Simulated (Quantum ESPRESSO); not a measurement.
# CsCaH3 (Pm-3m): how dense a q mesh, part 4 of 4

How many wavevectors do the phonons of CsCaH3 (Pm-3m) need?

Quantum ESPRESSO 7.5; DFT LDA, scalar-relativistic, plane waves, GBRV ultrasoft pseudopotentials.

So far. Step 9 (Zone-centre analysis): The rule moves no optical mode by more than 0.3 cm⁻¹. Step 10 (Modes along a direction of q (1 0 0)): The field moves 3 modes; the highest of them now lies at 1199 cm⁻¹, where the highest that moved away lay at 1115. The relaxed cell has a = 4.466 Å (conventional setting).

## 18. Interpolated phonon bands, q mesh 3×3×3

From the force constants any wavevector is cheap; points of the mesh come back as solved, but for the sum rule and, in polar crystals, the LO-TO term at Γ; the rest is interpolation.

Input file matdyn.in:

```
&INPUT
  asr              = 'simple'
  flfrc            = 'x.fc'
  flfrq            = 'x.freq'
  flvec            = 'x.modes'
  q_in_band_form   = .true.
  q_in_cryst_coord = .true.
/
8
  0.0000000   0.0000000   0.0000000  12  ! GAMMA
  0.0000000   0.5000000   0.0000000  12  ! X
  0.5000000   0.5000000   0.0000000  12  ! M
  0.0000000   0.0000000   0.0000000  12  ! GAMMA
  0.5000000   0.5000000   0.5000000  12  ! R
  0.0000000   0.5000000   0.0000000   1  ! X
  0.5000000   0.5000000   0.5000000  12  ! R
  0.5000000   0.5000000   0.0000000   1  ! M
```

The run is started by

```sh
$ matdyn.x -in matdyn.in > matdyn.out
```

Output:

```text
[banner, memory and clock lines left out]
Program MATDYN v.7.5

 mass for atomic type   1 not given; uses mass from file x.fc
 mass for atomic type   2 not given; uses mass from file x.fc
 mass for atomic type   3 not given; uses mass from file x.fc
```

It took 0.61 s on 1 thread of Arm Neoverse V2, shared host.

Matdyn.x, sum rule simple. The phonon branches at the labelled points (cm⁻¹):

| point | branch 1 | branch 2 | branch 3 | branch 4 | branch 12 | branch 13 | branch 14 | branch 15 |
| --- | --- | --- | --- | --- | --- | --- | --- | --- |
| Γ | 0 | 0 | 0 | 117 | 680 | 1115 | 1115 | 1199 |
| halfway | 42 | 42 | 60 | 115 | 697 | 1114 | 1114 | 1218 |
| X | 60 | 60 | 75 | 112 | 713 | 1114 | 1114 | 1238 |
| halfway | 59 | 62 | 67 | 118 | 700 | 1113 | 1132 | 1261 |
| M | 59 | 64 | 64 | 122 | 708 | 1113 | 1144 | 1289 |
| halfway | 52 | 52 | 67 | 117 | 701 | 1114 | 1127 | 1236 |
| Γ | 0 | 0 | 0 | 117 | 680 | 1115 | 1115 | 1199 |
| halfway | 59 | 59 | 65 | 164 | 691 | 1128 | 1128 | 1252 |
| R | 69 | 69 | 69 | 210 | 588 | 1140 | 1140 | 1312 |
| halfway | 61 | 65 | 66 | 164 | 668 | 1129 | 1133 | 1276 |
| X | 60 | 60 | 75 | 112 | 713 | 1114 | 1114 | 1238 |
| jump to R | 69 | 69 | 69 | 210 | 588 | 1140 | 1140 | 1312 |
| halfway | 64 | 66 | 66 | 172 | 650 | 1130 | 1142 | 1297 |
| M | 59 | 64 | 64 | 122 | 708 | 1113 | 1144 | 1289 |

## 19. Density of states, q mesh 3×3×3

Sums over the zone need many more wavevectors than were solved, so the interpolation is sampled on a dense mesh.

Input file matdyn.in:

```
&INPUT
  asr    = 'simple'
  flfrc  = 'x.fc'
  dos    = .true.
  fldos  = 'x.dos'
  nk1    = 10
  nk2    = 10
  nk3    = 10
  deltaE = 1.0
/
```

The run is started by

```sh
$ matdyn.x -in matdyn.in > matdyn.out
```

Output:

```text
[banner, memory and clock lines left out]
Program MATDYN v.7.5

 mass for atomic type   1 not given; uses mass from file x.fc
 mass for atomic type   2 not given; uses mass from file x.fc
 mass for atomic type   3 not given; uses mass from file x.fc
```

Run time: 15 s. Hardware: 1 thread.

Read from the output:

* zero-point energy per atom: 90.11 meV
* heat capacity at 300 K: 16.43 J/(mol atoms K)
* vibrational entropy at 300 K: 21.23 J/(mol atoms K)

The phonon density of states has structure finer than the step of the table below, so its rows give means over 50 cm⁻¹, whole bins alone (the curve runs from 0 to 1312 cm⁻¹). Peaks (cm⁻¹: height): total 64.0: 0.199, 192.0: 0.0531, 480.0: 0.0502, 1120.0: 0.0881; Ca 120.0: 0.0407, 192.0: 0.0511; Cs 64.0: 0.195; H 480.0: 0.0496, 528.0: 0.0302, 696.0: 0.0401, 1120.0: 0.0868.

Tetrahedra. Table of phonon density of states by wavenumber; means over each step; values in 1/cm⁻¹/cell:

| wavenumber (cm⁻¹) | total | Ca | Cs | H |
| --- | --- | --- | --- | --- |
| 50 | 0.0586 | 0.00186 | 0.0567 | 1.0e-4 |
| 100 | 0.00989 | 0.00779 | 0.00189 | 2.1e-4 |
| 150 | 0.0270 | 0.0253 | 0.00104 | 5.9e-4 |
| 200 | 0.0245 | 0.0236 | 4.4e-4 | 4.5e-4 |
| 250 | 0 | 0 | 0 | 0 |
| 300 | 0 | 0 | 0 | 0 |
| 350 | 0 | 0 | 0 | 0 |
| 400 | 0.0137 | 3.0e-5 | 0 | 0.0137 |
| 450 | 0.0308 | 2.8e-4 | 4.1e-6 | 0.0305 |
| 500 | 0.0315 | 2.6e-4 | 5.5e-6 | 0.0313 |
| 550 | 0.0212 | 4.5e-5 | 0 | 0.0212 |
| 600 | 0.00316 | 1.1e-6 | 0 | 0.00316 |
| 650 | 0.00333 | 1.1e-5 | 0 | 0.00332 |
| 700 | 0.0160 | 1.9e-4 | 9.6e-6 | 0.0158 |
| 750 | 0 | 0 | 0 | 0 |
| 800 | 0 | 0 | 0 | 0 |
| 850 | 0 | 0 | 0 | 0 |
| 900 | 0 | 0 | 0 | 0 |
| 950 | 0 | 0 | 0 | 0 |
| 1000 | 0 | 0 | 0 | 0 |
| 1050 | 0 | 0 | 0 | 0 |
| 1100 | 0.0206 | 3.0e-4 | 0 | 0.0203 |
| 1150 | 0.0195 | 1.2e-4 | 0 | 0.0194 |
| 1200 | 0.00211 | 3.2e-5 | 0 | 0.00208 |
| 1250 | 0.0123 | 6.5e-5 | 0 | 0.0122 |

## 20. The two compared: q mesh 2x2x2 and q mesh 3x3x3

Worked out from the results:

* root-mean-square difference on the path: 4.6 cm⁻¹
* largest difference on the path: 30.1 cm⁻¹

The two runs side by side. Further quantities:

| quantity | q mesh 2x2x2 | q mesh 3x3x3 |
| --- | --- | --- |
| CPU time (s, shared host) | 2000 | 3100 |

## 21. What came out

| Item | Value |
| --- | --- |
| space group after relaxation | Pm-3m |
| volume per atom | 17.8 Å³ |
| gap on the k-mesh | 2.67 eV |
| highest optical zone-centre mode (no LO-TO term) | 1115 cm⁻¹ |
| lowest optical zone-centre mode | 117.3 cm⁻¹ |
| highest mode moved by the LO-TO term | 1199 cm⁻¹ |
| mean high-frequency dielectric constant | 3.89 |
| largest Born charge in size (third of the trace) | 1.93 e |
| mean static dielectric constant | 9.95 |
| q mesh | 3×3×3 |
| lowest mode on the q mesh (acoustic ones at the zone centre apart) | 51.5 cm⁻¹ |
| zero-point energy per atom | 90.1 meV |
| heat capacity at 300 K | 16.4 J/(mol atoms K) |
| vibrational entropy at 300 K | 21.2 J/(mol atoms K) |
| imaginary modes on the q mesh | none |

**Reading.** On the path the q mesh 1x1x1 and the q mesh 2x2x2 part by 45.9 cm⁻¹ in the root mean square and 148 cm⁻¹ at most; the first costs 26 % of the second's CPU time. On the path the q mesh 3x3x3 and the q mesh 2x2x2 part by 4.6 cm⁻¹ in the root mean square and 30 cm⁻¹ at most; the first costs 155 % of the second's CPU time. The two densest meshes still part, so the bands between solved points are not converged. Each mesh is exact only on its own points: even meshes hold the zone-boundary points at one half, odd ones interpolate them. CsCaH3 (Pm-3m) is dynamically stable on the 3×3×3 mesh; its spectrum reaches 1312 cm⁻¹. At the LDA level the optical modes of CsCaH3 (Pm-3m) at the zone centre (no LO-TO term) run from 117 to 1115 cm⁻¹. Along axes with an odd number of divisions the mesh misses the zone-boundary points at one half, where instabilities often lie; those are only interpolated. Along the directions run, the highest mode that the macroscopic field moves lies at 1199 cm⁻¹. Lattice motion raises the mean dielectric constant from 3.888 to 9.953. Of the 12 optical modes, 9 are infrared active alone and 3 are silent. These are harmonic frequencies at zero temperature: anharmonic shifts and linewidths and thermal expansion are left out. Spin-orbit coupling is left out, which can matter for the heavy elements here. The structure comes from a database and need not be the phase that is stable at ambient conditions.

[Host names and launcher messages were left out of these logs when they were recorded.]

[Logs are printed without paths, hosts, clocks, repeated set-up lines and the standing remarks that a program may print on its own settings, such as how far it seeks lower states.]

[Hosts, paths, dates, database ids (printed as entryN), source tags and the programs' standing remarks are cut or masked in the printed files.]
